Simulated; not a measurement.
# NiS2 (model structure): convergence and level of theory in optics, part 2 of 2

How far do the settings move the optical read-outs of NiS2 (model structure)? The structure is a model built here, which may or may not match a known phase.

DFT, PBE+U, plane-wave PAW, default files, scalar-relativistic, independent-particle optical response without local fields.

So far. Step 4 (Functional PBEsol): The static polarisability goes from 13.7 to 14.4 Å, the least direct gap goes from 0.867 to 0.839 eV, the onset goes from 0.867 to 0.839 eV and the strongest peak goes from 1.33 to 1.30 eV, at about the same cost. Step 5 (Scissors of 0.8 eV): The static polarisability goes from 13.7 to 9.07 Å, the least direct gap goes from 0.867 to 1.67 eV, the onset goes from 0.867 to 1.67 eV and the strongest peak goes from 1.33 to 2.12 eV, at about the same cost.

## 7. Functional r2SCAN (continued)

Level of this step: DFT, r2SCAN+U, plane-wave PAW, default files, scalar-relativistic, independent-particle optical response without local fields.

The absorbance of the free sheet has structure finer than the step of the table below, so its rows give means over 0.5 eV, whole bins alone (the curve runs from 0 to 15 eV). Peaks (eV: height): base run 1.35: 17.7, 2.75: 10.8, 5.20: 5.91, 7.65: 12.7, 8.35: 11.8, 12.00: 14.0; functional r2SCAN 1.50: 17.2, 2.90: 10.8, 5.80: 6.52, 8.20: 13.1, 8.95: 11.8, 12.55: 14.0.

The runs together. Absorbance of the free sheet against photon energy; means over each step:

```csv
photon energy (eV),base run (%),functional r2SCAN (%)
0.5,0.0761,3.0e-4
1.0,9.18,5.17
1.5,14.9,14.8
2.0,10.5,11.9
2.5,9.04,8.78
3.0,9.41,10.2
3.5,7.29,7.72
4.0,3.00,5.28
4.5,3.45,3.33
5.0,4.99,4.26
5.5,5.10,4.97
6.0,4.08,4.62
6.5,2.28,3.20
7.0,2.53,1.83
7.5,9.11,1.99
8.0,9.15,8.56
8.5,10.9,9.10
9.0,9.96,10.8
9.5,9.67,9.96
10.0,9.57,10.3
10.5,8.20,10.1
11.0,9.43,9.08
11.5,12.6,8.87
12.0,12.7,11.8
12.5,10.1,13.0
13.0,9.65,11.2
13.5,8.21,10.8
14.0,7.62,8.89
14.5,6.14,7.96
```

The static polarisability goes from 13.7 to 11.2 Å, the least direct gap goes from 0.867 to 1.00 eV, the onset goes from 0.867 to 1.00 eV and the strongest peak goes from 1.33 to 1.52 eV, at 2.0 times the base run's time.

## 8. Spin-orbit coupling

Does spin-orbit coupling matter here? It needs spinor wave functions, so it costs several times more.

This step: DFT, PBE+U, plane-wave PAW, default files, with spin-orbit coupling, independent-particle optical response without local fields.

The input, input.yaml:

```yaml
crystal:
  lattice:
    - [3.3454592692, 0.0, 0.0]
    - [1.6727296346, 2.8972527144, 0.0]
    - [0.0, 0.0, 17.36]
  atoms:
    - { symbol: Ni, position: [0.3333333333, 0.3333333333, 0.5] }
    - { symbol: S, position: [0.0, 0.0, 0.567850347] }
    - { symbol: S, position: [0.6666666667, 0.6666666667, 0.432149653] }
kpoints:
  mp_grid: { grid: [9, 9, 1] }
scf:
  occupations: { method: gaussian, width: 0.02 }
hamiltonian:
  xc: pbe
  pseudopotentials: { kind: paw_fr }
  hubbard: [{ species: Ni, l: d, u_eff: 6.2 }]
magnetization:
  noncollinear: true
  spin_orbit: true
output:
  optics:
    e_range: [0, 15]
    de: 0.05
    sigma: 0.1
    nscf_kmesh: { grid: [18, 18, 1] }
    bands: { spectra_wanted_up_to: 15 }
```

Run with:

```sh
> dft run input.yaml --threads 4 --pin off --max-ram 8192MiB --backend cpu --events-out ev --progress --plain --runs-dir out
```

Numbers of over 12 decimals in the logs are rounded to 6 here.

The program printed:

```text
[...]
Crystal: 3 atoms, lattice volume = 168.264 Å³
Basis set: ecut = 420 eV, 3347 PW (Γ)
Bands: 38, of which v1, the nominal top of the filled ones, is band 30 counted from 1 (29 counted from 0)
[...]
k-points: 12 of 81
[...]
SCF 1 converged in 16 iterations: F = -7641.865498 eV  dr2 = 4.61e-13
[...]
SCF converged after 16 iterations
Magnetization: |M| = 0.0000 μB,  M = (+0.0000, +0.0000, +0.0000) μB
[...]
Free energy (F): -7641.865498 eV
[...]
Fermi energy:    -1.258196 eV
[...]
(head of the table of spectra)
# eps_inf(xx yy zz) = 10.883046 10.883046 3.765784
# eps_inf_bands = all
# eps_inf_summed_bands(xx yy zz) = 10.857790 10.857790 3.739181
# eps_inf_completed(xx yy zz) = 10.883046 10.883046 3.765784
# k_sum = mesh_cells
# eps2_relative_error = 0.0012
# eps_inf_relative_error = 0.0037
# f_sum_n_eff(xx yy zz) = 14.358420 14.358420 14.166283 of n_electrons = 30.000000
# f_sum_n_eff_momentum_only(xx yy zz) = 15.624201 15.624201 15.482505
# n_bands = 99
# n_bands_set_by = photon_energy
# valid_up_to_ev = 21.318463
# evaluated_top_ev = 126.900000
# all_electron_strengths = true
# band_completion = completed
# lanczos_steps = 9
# wanted_up_to_ev = 15.000000
# change_inside_cells = 0.0005 (estimated)
```

It took 1.8 min on 4 threads of Intel Xeon Platinum 8488C (Sapphire Rapids), shared host; peak memory 2.1 GiB.

This step gave:

| Quantity | Value |
| --- | --- |
| static polarisability along x | 13.65 Å |
| onset (0.5 % absorbance, or the direct gap if higher) | 0.8647 eV |
| strongest absorbance peak | 1.332 eV |
| peak absorbance | 17.70 % |
| least direct gap on the mesh | 0.8647 eV |
| bands summed | 99 |
| spectra valid up to | 21.32 eV |
| electrons in the f-sum | 14.36 |

The absorbance of the free sheet has structure finer than the step of the table below, so its rows give means over 0.5 eV, whole bins alone (the curve runs from 0 to 15 eV). Peaks (eV: height): base run 1.35: 17.7, 2.75: 10.8, 5.20: 5.91, 7.65: 12.7, 8.35: 11.8, 12.00: 14.0; spin-orbit coupling 1.35: 17.7, 2.70: 10.7, 5.20: 5.86, 7.65: 12.6, 8.30: 11.7, 12.00: 13.9.

The runs together. Absorbance of the free sheet against photon energy; means over each step:

```csv
photon energy (eV),base run (%),spin-orbit coupling (%)
0.5,0.0761,0.0804
1.0,9.18,9.17
1.5,14.9,14.8
2.0,10.5,10.5
2.5,9.04,9.05
3.0,9.41,9.42
3.5,7.29,7.31
4.0,3.00,3.08
4.5,3.45,3.45
5.0,4.99,4.92
5.5,5.10,5.10
6.0,4.08,4.08
6.5,2.28,2.28
7.0,2.53,2.59
7.5,9.11,9.07
8.0,9.15,9.20
8.5,10.9,10.8
9.0,9.96,9.98
9.5,9.67,9.68
10.0,9.57,9.56
10.5,8.20,8.23
11.0,9.43,9.48
11.5,12.6,12.6
12.0,12.7,12.7
12.5,10.1,10.1
13.0,9.65,9.62
13.5,8.21,8.21
14.0,7.62,7.60
14.5,6.14,6.16
```

The static polarisability stays at 13.7 Å, the least direct gap goes from 0.867 to 0.865 eV, the onset goes from 0.867 to 0.865 eV and the strongest peak stays at 1.33 eV, at 7.2 times the base run's time.

## 9. The ladder

Missteps, static runs and runs along another axis are left out of this table.

Times are for 4 threads of Intel Xeon Platinum 8488C (Sapphire Rapids), shared host. The series side by side:

```csv
no.,run,static polarisability along x (Å),"onset (0.5 % absorbance, or the direct gap if higher) (eV)",strongest absorbance peak (eV),time,memory (GiB)
1,spectrum,13.65,0.8667,1.331,15 s,1.0
2,functional PBEsol,14.38,0.8393,1.296,14 s,1.0
3,scissors of 0.8 eV,9.067,1.667,2.119,14 s,1.0
4,functional r2SCAN,11.22,1.002,1.517,29 s,1.4
5,spin-orbit coupling,13.65,0.8647,1.332,1.8 min,2.1
```

## 10. What came out

```json
{
  "static polarisability along x": "13.7 Å",
  "onset (0.5 % absorbance, or the direct gap if higher)": "0.867 eV",
  "strongest absorbance peak": "1.33 eV",
  "peak absorbance": "17.7 %"
}
```

The static polarisability, missteps apart, moves most in “scissors of 0.8 eV” (-34 %), “functional r2SCAN” (-18 %) and “functional PBEsol” (+5 %). It changes by under 1 % in “spin-orbit coupling”. Lines 0.1 eV wide carry a tail of absorption under the direct gap, past the threshold already at 0.72 eV. Across the runs of step 9 the static polarisability along x runs from 9.07 Å (scissors of 0.8 eV) to 14.4 Å (functional PBEsol), while the wall time spans a factor of 7.6. Excitons and phonon-assisted transitions are missing, and so are local fields. In the base run ε includes the program's bounded estimate of what the bands above those summed add. The run has no spin polarisation. A start with parallel moments lost them; other magnetic orders weren't tried. In the base run the cell is 17.4 Å high, and the in-plane polarisability is (ε − 1) times that height over 4π; a run in another cell uses its own height.

[Logs are printed without paths, hosts, clocks, repeated set-up lines and the standing remarks that a program may print on its own settings, such as how far it seeks lower states.]

[Hosts, paths, dates, database ids (printed as entryN), source tags and the programs' standing remarks are cut or masked in the printed files.]
